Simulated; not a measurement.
# A breaking trace: 1-atom Au bridge, between Au (111) faces with pyramids, part 5 of 7

When does the contact break, and what does it conduct before?

The experiment to be reproduced. Chains of single gold atoms pulled in an STM with a force sensor at low temperature conduct close to 1 G0 and break at 1.5 ± 0.3 nN (Rubio-Bollinger et al., Phys. Rev. Lett. (2001), arXiv:cond-mat/0105277).

DFT PBE, plane waves, PAW; relaxation of a junction, electrodes held but for their tips (the session's first sound run).

So far, conductance of the junction (G₀): step 3 (transmission, displacement 0 Å) 0.936; step 5 (displacement 0.3 Å) 0.933; step 7 (displacement 0.6 Å) 0.924; step 9 (displacement 0.9 Å) 0.221.

### Step 11. Transmission, displacement 1.2 Å

This step: DFT PBE, plane waves, PAW; transmission of a junction between electrodes.

The transmission is computed for this geometry in the same way.

Input file input.yaml:

```yaml
crystal:
  lattice:
    - [8.8246926292, 0.0, 0.0]
    - [4.4123463146, 7.6424079975, 0.0]
    - [0.0, 0.0, 27.7745608592]
  atoms:
    - { symbol: Au, position: [0.722222222, 0.722222222, 0.0] }
    - { symbol: Au, position: [0.722222222, 0.055555556, 0.0] }
    - { symbol: Au, position: [0.722222222, 0.388888889, 0.0] }
    - { symbol: Au, position: [0.055555556, 0.722222222, 0.0] }
    - { symbol: Au, position: [0.0555555557, 0.0555555557, 0.0] }
    - { symbol: Au, position: [0.0555555557, 0.3888888887, 0.0] }
    - { symbol: Au, position: [0.388888889, 0.722222222, 0.0] }
    - { symbol: Au, position: [0.3888888887, 0.0555555557, 0.0] }
    - { symbol: Au, position: [0.388888889, 0.388888889, 0.0] }
    - { symbol: Au, position: [0.8333333333, 0.8333333333, 0.086473991] }
    - { symbol: Au, position: [0.833333333, 0.166666667, 0.086473991] }
    - { symbol: Au, position: [0.833333333, 0.5, 0.086473991] }
    - { symbol: Au, position: [0.166666667, 0.833333333, 0.086473991] }
    - { symbol: Au, position: [0.1666666667, 0.1666666667, 0.086473991] }
    - { symbol: Au, position: [0.166666667, 0.5, 0.086473991] }
    - { symbol: Au, position: [0.5, 0.833333333, 0.086473991] }
    - { symbol: Au, position: [0.5, 0.166666667, 0.086473991] }
    - { symbol: Au, position: [0.5, 0.5, 0.086473991] }
    - { symbol: Au, position: [0.944444444, 0.944444444, 0.172947981] }
    - { symbol: Au, position: [0.944444444, 0.277777778, 0.172947981] }
    - { symbol: Au, position: [0.944444444, 0.611111112, 0.172947981] }
    - { symbol: Au, position: [0.277777778, 0.944444444, 0.172947981] }
    - { symbol: Au, position: [0.277777778, 0.277777778, 0.172947981] }
    - { symbol: Au, position: [0.277777778, 0.611111111, 0.172947981] }
    - { symbol: Au, position: [0.611111112, 0.944444444, 0.172947981] }
    - { symbol: Au, position: [0.611111111, 0.277777778, 0.172947981] }
    - { symbol: Au, position: [0.611111111, 0.611111111, 0.172947981] }
    - { symbol: Au, position: [0.3883777873, 0.3883777873, 0.2526714081] }
    - { symbol: Au, position: [0.7232444253, 0.3883777873, 0.2526714081] }
    - { symbol: Au, position: [0.3883777873, 0.7232444253, 0.2526714081] }
    - { symbol: Au, position: [0.5, 0.5, 0.3292039552] }
    - { symbol: Au, position: [0.5, 0.5, 0.4210568012] }
    - { symbol: Au, position: [0.5, 0.5, 0.5856219251] }
    - { symbol: Au, position: [0.6133037529, 0.6133037529, 0.6609481556] }
    - { symbol: Au, position: [0.2733924942, 0.6133037529, 0.6609481556] }
    - { symbol: Au, position: [0.6133037529, 0.2733924942, 0.6609481556] }
    - { symbol: Au, position: [0.388888889, 0.388888889, 0.740578027] }
    - { symbol: Au, position: [0.388888889, 0.722222222, 0.740578027] }
    - { symbol: Au, position: [0.3888888887, 0.0555555557, 0.740578027] }
    - { symbol: Au, position: [0.722222222, 0.388888889, 0.740578027] }
    - { symbol: Au, position: [0.722222222, 0.722222222, 0.740578027] }
    - { symbol: Au, position: [0.722222222, 0.055555556, 0.740578027] }
    - { symbol: Au, position: [0.0555555557, 0.3888888887, 0.740578027] }
    - { symbol: Au, position: [0.055555556, 0.722222222, 0.740578027] }
    - { symbol: Au, position: [0.0555555557, 0.0555555557, 0.740578027] }
    - { symbol: Au, position: [0.5, 0.5, 0.827052019] }
    - { symbol: Au, position: [0.5, 0.833333333, 0.827052019] }
    - { symbol: Au, position: [0.5, 0.166666667, 0.827052019] }
    - { symbol: Au, position: [0.833333333, 0.5, 0.827052019] }
    - { symbol: Au, position: [0.8333333333, 0.8333333333, 0.827052019] }
    - { symbol: Au, position: [0.833333333, 0.166666667, 0.827052019] }
    - { symbol: Au, position: [0.166666667, 0.5, 0.827052019] }
    - { symbol: Au, position: [0.166666667, 0.833333333, 0.827052019] }
    - { symbol: Au, position: [0.1666666667, 0.1666666667, 0.827052019] }
    - { symbol: Au, position: [0.611111111, 0.611111111, 0.913526009] }
    - { symbol: Au, position: [0.611111112, 0.944444444, 0.913526009] }
    - { symbol: Au, position: [0.611111111, 0.277777778, 0.913526009] }
    - { symbol: Au, position: [0.944444444, 0.611111112, 0.913526009] }
    - { symbol: Au, position: [0.944444444, 0.944444444, 0.913526009] }
    - { symbol: Au, position: [0.944444444, 0.277777778, 0.913526009] }
    - { symbol: Au, position: [0.277777778, 0.611111111, 0.913526009] }
    - { symbol: Au, position: [0.277777778, 0.944444444, 0.913526009] }
    - { symbol: Au, position: [0.277777778, 0.277777778, 0.913526009] }
kpoints:
  mp_grid: { grid: [4, 4, 1] }
scf:
  occupations: { method: fermi_dirac, width: 0.1 }
hamiltonian:
  xc: pbe
output:
  transmission:
    leads: [[54, 0]]
    e_range: [-0.42, 0.42]
    de: 0.035
    kmesh: [4, 4]
  write_potential: true
  write_density: true
  volumetric_format: npy
```

Launch:

```console
$ dft run input.yaml --threads 16 --pin off --max-ram 61440MiB --backend cuda --events-out ev --progress --plain --runs-dir out --max-vram 78GiB
```

Numbers of over 12 decimals in the logs are rounded to 6 here.

What it wrote:

```text
[...]
Crystal: 63 atoms, lattice volume = 1873.169 Å³
Basis set: ecut = 420 eV, 36507 PW (Γ)
Bands: 719, of which v1, the nominal top of the filled ones, is band 599 counted from 1 (598 counted from 0)
Symmetry: 6 space group operations
[...]
k-points: 4 of 16 (time reversal used)
[...]
transmission: 168 of 168 steps passed
[...]
SCF converged after 9 iterations
[...]
--- Transmission ---
  basis      : 595 plane waves across, 42 finite elements along
  points     : 4, standing for a mesh of 4 x 4
  on the GPU : 4 of these points
[...]
filled         : 6.0 meV over the level at which it is neutral
    channels       : 7.687500e0 a spin
[...]
junction   : crystal 0 to crystal 0, -0.50 to 24.87 Å
    transmission   : 1.064855e-1 a spin
[...]
resistance     : 8.0565e-2 Ω µm² beyond half of each lead's own
```

The job ended after 60 s (1 × NVIDIA GB200 with 16 threads of Arm Neoverse V2, shared host; peak memory 6.7 GiB; 8.3 min of CPU time).

Transmission, one spin against energy, zero at the Fermi level:

energy (eV), transmission, one spin and a bar from the least value:
```
   -0.420      0.088 
   -0.385      0.088 
   -0.350      0.088 
   -0.315      0.089 
   -0.280      0.089 #
   -0.245      0.090 #
   -0.210      0.093 ##
   -0.175      0.094 ###
   -0.140      0.099 ######
   -0.105      0.098 #####
   -0.070      0.101 #######
   -0.035      0.104 ########
    0.000      0.106 ##########
    0.035      0.110 ###########
    0.070      0.116 ###############
    0.105      0.115 ##############
    0.140      0.117 ###############
    0.175      0.115 ##############
    0.210      0.145 ##############################
    0.245      0.103 ########
    0.280      0.117 ################
    0.315      0.129 #####################
    0.350      0.137 ##########################
    0.385      0.140 ###########################
    0.420      0.138 ###########################
```

The conductance is 0.107 G₀. The conductance is 0.48 times that of the last run that gave one. The lead's Hamiltonian steps by 50.0 meV, which the program calls too much for a lead. The largest term of the program's error estimate is 31 %, from the steps of its leads' Hamiltonians or their offsets.

### Step 12. Relaxation of the scattering region, displacement 1.5 Å

This step: DFT PBE, plane waves, PAW; relaxation of a junction, electrodes held but for their tips.

The electrodes are moved to a displacement of 1.5 Å, starting from the last relaxed geometry, with the added length put in thirds behind each tip atom and into one gap between the tips; the free atoms then relax.

The cell differs from the one that the last finished run ended in (c 27.775 → 28.075 Å).

Input file input.yaml:

```yaml
crystal:
  lattice:
    - [8.8246926292, 0.0, 0.0]
    - [4.4123463146, 7.6424079975, 0.0]
    - [0.0, 0.0, 28.0745608592]
  atoms:
    - { symbol: Au, position: [0.722222222, 0.722222222, 0.0] }
    - { symbol: Au, position: [0.722222222, 0.055555556, 0.0] }
    - { symbol: Au, position: [0.722222222, 0.388888889, 0.0] }
    - { symbol: Au, position: [0.055555556, 0.722222222, 0.0] }
    - { symbol: Au, position: [0.055555556, 0.055555556, 0.0] }
    - { symbol: Au, position: [0.055555556, 0.388888889, 0.0] }
    - { symbol: Au, position: [0.388888889, 0.722222222, 0.0] }
    - { symbol: Au, position: [0.388888889, 0.055555556, 0.0] }
    - { symbol: Au, position: [0.388888889, 0.388888889, 0.0] }
    - { symbol: Au, position: [0.833333333, 0.833333333, 0.085549945] }
    - { symbol: Au, position: [0.833333333, 0.166666667, 0.085549945] }
    - { symbol: Au, position: [0.833333333, 0.5, 0.085549945] }
    - { symbol: Au, position: [0.166666667, 0.833333333, 0.085549945] }
    - { symbol: Au, position: [0.166666667, 0.166666667, 0.085549945] }
    - { symbol: Au, position: [0.166666667, 0.5, 0.085549945] }
    - { symbol: Au, position: [0.5, 0.833333333, 0.085549945] }
    - { symbol: Au, position: [0.5, 0.166666667, 0.085549945] }
    - { symbol: Au, position: [0.5, 0.5, 0.085549945] }
    - { symbol: Au, position: [0.944444444, 0.944444444, 0.171099888] }
    - { symbol: Au, position: [0.944444444, 0.277777778, 0.171099888] }
    - { symbol: Au, position: [0.944444444, 0.611111112, 0.171099888] }
    - { symbol: Au, position: [0.277777778, 0.944444444, 0.171099888] }
    - { symbol: Au, position: [0.277777778, 0.277777778, 0.171099888] }
    - { symbol: Au, position: [0.277777778, 0.611111111, 0.171099888] }
    - { symbol: Au, position: [0.611111112, 0.944444444, 0.171099888] }
    - { symbol: Au, position: [0.611111111, 0.277777778, 0.171099888] }
    - { symbol: Au, position: [0.611111111, 0.611111111, 0.171099888] }
    - { symbol: Au, position: [0.388377787, 0.388377787, 0.249971404] }
    - { symbol: Au, position: [0.723244425, 0.388377787, 0.249971404] }
    - { symbol: Au, position: [0.388377787, 0.723244425, 0.249971404] }
    - { symbol: Au, position: [0.5, 0.5, 0.329248081] }
    - { symbol: Au, position: [0.5, 0.5, 0.420119403] }
    - { symbol: Au, position: [0.5, 0.5, 0.586487955] }
    - { symbol: Au, position: [0.613303753, 0.613303753, 0.664571206] }
    - { symbol: Au, position: [0.273392494, 0.613303753, 0.664571206] }
    - { symbol: Au, position: [0.613303753, 0.273392494, 0.664571206] }
    - { symbol: Au, position: [0.388888889, 0.388888889, 0.743350166] }
    - { symbol: Au, position: [0.388888889, 0.722222222, 0.743350166] }
    - { symbol: Au, position: [0.388888889, 0.055555556, 0.743350166] }
    - { symbol: Au, position: [0.722222222, 0.388888889, 0.743350166] }
    - { symbol: Au, position: [0.722222222, 0.722222222, 0.743350166] }
    - { symbol: Au, position: [0.722222222, 0.055555556, 0.743350166] }
    - { symbol: Au, position: [0.055555556, 0.388888889, 0.743350166] }
    - { symbol: Au, position: [0.055555556, 0.722222222, 0.743350166] }
    - { symbol: Au, position: [0.055555556, 0.055555556, 0.743350166] }
    - { symbol: Au, position: [0.5, 0.5, 0.828900112] }
    - { symbol: Au, position: [0.5, 0.833333333, 0.828900112] }
    - { symbol: Au, position: [0.5, 0.166666667, 0.828900112] }
    - { symbol: Au, position: [0.833333333, 0.5, 0.828900112] }
    - { symbol: Au, position: [0.833333333, 0.833333333, 0.828900112] }
    - { symbol: Au, position: [0.833333333, 0.166666667, 0.828900112] }
    - { symbol: Au, position: [0.166666667, 0.5, 0.828900112] }
    - { symbol: Au, position: [0.166666667, 0.833333333, 0.828900112] }
    - { symbol: Au, position: [0.166666667, 0.166666667, 0.828900112] }
    - { symbol: Au, position: [0.611111111, 0.611111111, 0.914450055] }
    - { symbol: Au, position: [0.611111112, 0.944444444, 0.914450055] }
    - { symbol: Au, position: [0.611111111, 0.277777778, 0.914450055] }
    - { symbol: Au, position: [0.944444444, 0.611111112, 0.914450055] }
    - { symbol: Au, position: [0.944444444, 0.944444444, 0.914450055] }
    - { symbol: Au, position: [0.944444444, 0.277777778, 0.914450055] }
    - { symbol: Au, position: [0.277777778, 0.611111111, 0.914450055] }
    - { symbol: Au, position: [0.277777778, 0.944444444, 0.914450055] }
    - { symbol: Au, position: [0.277777778, 0.277777778, 0.914450055] }
kpoints:
  mp_grid: { grid: [2, 2, 1] }
scf:
  occupations: { method: fermi_dirac, width: 0.1 }
hamiltonian:
  xc: pbe
relax:
  constraints:
    - { sites: [0, 1, 2, 3, 4, 5, 6, 7, 8, 9, 10, 11, 12, 13, 14, 15, 16, 17, 18, 19, 20, 21, 22, 23, 24, 25, 26, 36, 37, 38, 39, 40, 41, 42, 43, 44, 45, 46, 47, 48, 49, 50, 51, 52, 53, 54, 55, 56, 57, 58, 59, 60, 61, 62] }
  f_tol: 0.05
  max_steps: 45
```

What it wrote:

```text
[...]
Crystal: 63 atoms, lattice volume = 1893.402 Å³
Basis set: ecut = 420 eV, 37071 PW (Γ), exchange–correlation on 120×120×384 points (8 copies of the dense FFT grid, shifted against one another)
Bands: 719, of which v1, the nominal top of the filled ones, is band 599 counted from 1 (598 counted from 0)
Symmetry: 6 space group operations
[...]
k-points: 2 of 4
[...]
- { symbol: Au, position: [0.722222, 0.388889, 0.0] }
    - { symbol: Au, position: [0.055556, 0.722222, 0.0] }
    - { symbol: Au, position: [0.055556, 0.055556, 0.0] }
    - { symbol: Au, position: [0.055556, 0.388889, 0.0] }
    - { symbol: Au, position: [0.388888889, 0.722222222, 0.0] }
    - { symbol: Au, position: [0.388889, 0.055556, 0.0] }
[...]
- { symbol: Au, position: [0.944444, 0.277777778, 0.914450055] }
    - { symbol: Au, position: [0.277777778, 0.611111, 0.914450055] }
    - { symbol: Au, position: [0.277778, 0.944444, 0.914450055] }
    - { symbol: Au, position: [0.277778, 0.277777778, 0.914450055] }
[key lines of the parts left out:]
SCF converged after 7 iterations
```

The job ended after 5.1 s (1 × NVIDIA GB200 with 16 threads; peak memory 1.5 GiB; 11 s of CPU time).

The largest force component on a free atom ends at 0.016 eV/Å, under the limit of 0.05. The apex atoms end 7.44 Å apart, and their nearest bridge atoms lie at 2.55 Å (Au–Au) and 4.90 Å (Au–Au).

### Step 13. The open system, displacement 1.5 Å

This step: DFT PBE, plane waves, PAW; transmission of a junction between electrodes.

The transmission is computed for this geometry in the same way.

Input file input.yaml:

```yaml
crystal:
  lattice:
    - [8.8246926292, 0.0, 0.0]
    - [4.4123463146, 7.6424079975, 0.0]
    - [0.0, 0.0, 28.0745608592]
  atoms:
    - { symbol: Au, position: [0.722222222, 0.722222222, 0.0] }
    - { symbol: Au, position: [0.722222222, 0.055555556, 0.0] }
    - { symbol: Au, position: [0.722222222, 0.388888889, 0.0] }
    - { symbol: Au, position: [0.055555556, 0.722222222, 0.0] }
    - { symbol: Au, position: [0.0555555557, 0.0555555557, 0.0] }
    - { symbol: Au, position: [0.0555555557, 0.3888888887, 0.0] }
    - { symbol: Au, position: [0.388888889, 0.722222222, 0.0] }
    - { symbol: Au, position: [0.3888888887, 0.0555555557, 0.0] }
    - { symbol: Au, position: [0.388888889, 0.388888889, 0.0] }
    - { symbol: Au, position: [0.8333333333, 0.8333333333, 0.085549945] }
    - { symbol: Au, position: [0.833333333, 0.166666667, 0.085549945] }
    - { symbol: Au, position: [0.833333333, 0.5, 0.085549945] }
    - { symbol: Au, position: [0.166666667, 0.833333333, 0.085549945] }
    - { symbol: Au, position: [0.1666666667, 0.1666666667, 0.085549945] }
    - { symbol: Au, position: [0.166666667, 0.5, 0.085549945] }
    - { symbol: Au, position: [0.5, 0.833333333, 0.085549945] }
    - { symbol: Au, position: [0.5, 0.166666667, 0.085549945] }
    - { symbol: Au, position: [0.5, 0.5, 0.085549945] }
    - { symbol: Au, position: [0.944444444, 0.944444444, 0.171099888] }
    - { symbol: Au, position: [0.944444444, 0.277777778, 0.171099888] }
    - { symbol: Au, position: [0.944444444, 0.611111112, 0.171099888] }
    - { symbol: Au, position: [0.277777778, 0.944444444, 0.171099888] }
    - { symbol: Au, position: [0.277777778, 0.277777778, 0.171099888] }
    - { symbol: Au, position: [0.277777778, 0.611111111, 0.171099888] }
    - { symbol: Au, position: [0.611111112, 0.944444444, 0.171099888] }
    - { symbol: Au, position: [0.611111111, 0.277777778, 0.171099888] }
    - { symbol: Au, position: [0.611111111, 0.611111111, 0.171099888] }
    - { symbol: Au, position: [0.3883118425, 0.3883118425, 0.2499022503] }
    - { symbol: Au, position: [0.723376315, 0.3883118425, 0.2499022503] }
    - { symbol: Au, position: [0.3883118425, 0.723376315, 0.2499022503] }
    - { symbol: Au, position: [0.5, 0.5, 0.32544012] }
    - { symbol: Au, position: [0.5, 0.5, 0.4161052427] }
    - { symbol: Au, position: [0.5, 0.5, 0.590495879] }
    - { symbol: Au, position: [0.6136198746, 0.6136198746, 0.6646673164] }
    - { symbol: Au, position: [0.2727602507, 0.6136198746, 0.6646673164] }
    - { symbol: Au, position: [0.6136198746, 0.2727602507, 0.6646673164] }
    - { symbol: Au, position: [0.388888889, 0.388888889, 0.743350166] }
    - { symbol: Au, position: [0.388888889, 0.722222222, 0.743350166] }
    - { symbol: Au, position: [0.3888888887, 0.0555555557, 0.743350166] }
    - { symbol: Au, position: [0.722222222, 0.388888889, 0.743350166] }
    - { symbol: Au, position: [0.722222222, 0.722222222, 0.743350166] }
    - { symbol: Au, position: [0.722222222, 0.055555556, 0.743350166] }
    - { symbol: Au, position: [0.0555555557, 0.3888888887, 0.743350166] }
    - { symbol: Au, position: [0.055555556, 0.722222222, 0.743350166] }
    - { symbol: Au, position: [0.0555555557, 0.0555555557, 0.743350166] }
    - { symbol: Au, position: [0.5, 0.5, 0.828900112] }
    - { symbol: Au, position: [0.5, 0.833333333, 0.828900112] }
    - { symbol: Au, position: [0.5, 0.166666667, 0.828900112] }
    - { symbol: Au, position: [0.833333333, 0.5, 0.828900112] }
    - { symbol: Au, position: [0.8333333333, 0.8333333333, 0.828900112] }
    - { symbol: Au, position: [0.833333333, 0.166666667, 0.828900112] }
    - { symbol: Au, position: [0.166666667, 0.5, 0.828900112] }
    - { symbol: Au, position: [0.166666667, 0.833333333, 0.828900112] }
    - { symbol: Au, position: [0.1666666667, 0.1666666667, 0.828900112] }
    - { symbol: Au, position: [0.611111111, 0.611111111, 0.914450055] }
    - { symbol: Au, position: [0.611111112, 0.944444444, 0.914450055] }
    - { symbol: Au, position: [0.611111111, 0.277777778, 0.914450055] }
    - { symbol: Au, position: [0.944444444, 0.611111112, 0.914450055] }
    - { symbol: Au, position: [0.944444444, 0.944444444, 0.914450055] }
    - { symbol: Au, position: [0.944444444, 0.277777778, 0.914450055] }
    - { symbol: Au, position: [0.277777778, 0.611111111, 0.914450055] }
    - { symbol: Au, position: [0.277777778, 0.944444444, 0.914450055] }
    - { symbol: Au, position: [0.277777778, 0.277777778, 0.914450055] }
kpoints:
  mp_grid: { grid: [4, 4, 1] }
scf:
  occupations: { method: fermi_dirac, width: 0.1 }
hamiltonian:
  xc: pbe
output:
  transmission:
    leads: [[54, 0]]
    e_range: [-0.42, 0.42]
    de: 0.035
    kmesh: [4, 4]
  write_potential: true
  write_density: true
  volumetric_format: npy
```

What it wrote:

```text
[...]
Crystal: 63 atoms, lattice volume = 1893.402 Å³
Basis set: ecut = 420 eV, 37071 PW (Γ)
Bands: 719, of which v1, the nominal top of the filled ones, is band 599 counted from 1 (598 counted from 0)
Symmetry: 6 space group operations
[...]
k-points: 4 of 16 (time reversal used)
[...]
transmission: 172 of 172 steps passed
[...]
SCF converged after 9 iterations
[...]
--- Transmission ---
  basis      : 595 plane waves across, 43 finite elements along
  points     : 4, standing for a mesh of 4 x 4
  on the GPU : 4 of these points
[...]
filled         : 6.2 meV over the level at which it is neutral
    channels       : 7.687500e0 a spin
[...]
junction   : crystal 0 to crystal 0, -0.50 to 25.17 Å
    transmission   : 5.320363e-2 a spin
[...]
resistance     : 1.6243e-1 Ω µm² beyond half of each lead's own
```

It took 63 s on 1 × NVIDIA GB200 with 16 threads; peak memory 6.4 GiB; 8.4 min of CPU time.

The conductance is 0.0532 G₀. The conductance is 0.50 times that of the last run that gave one. The lead's Hamiltonian steps by 50.4 meV, which the program calls too much for a lead. The largest term of the program's error estimate is 59 %, from band edges of the leads and from resonances.

[end of part 5 of 7]

[Logs are printed without paths, hosts, clocks, repeated set-up lines and the standing remarks that a program may print on its own settings, such as how far it seeks lower states.]

[Hosts, paths, dates, database ids (printed as entryN), source tags and the programs' standing remarks are cut or masked in the printed files.]
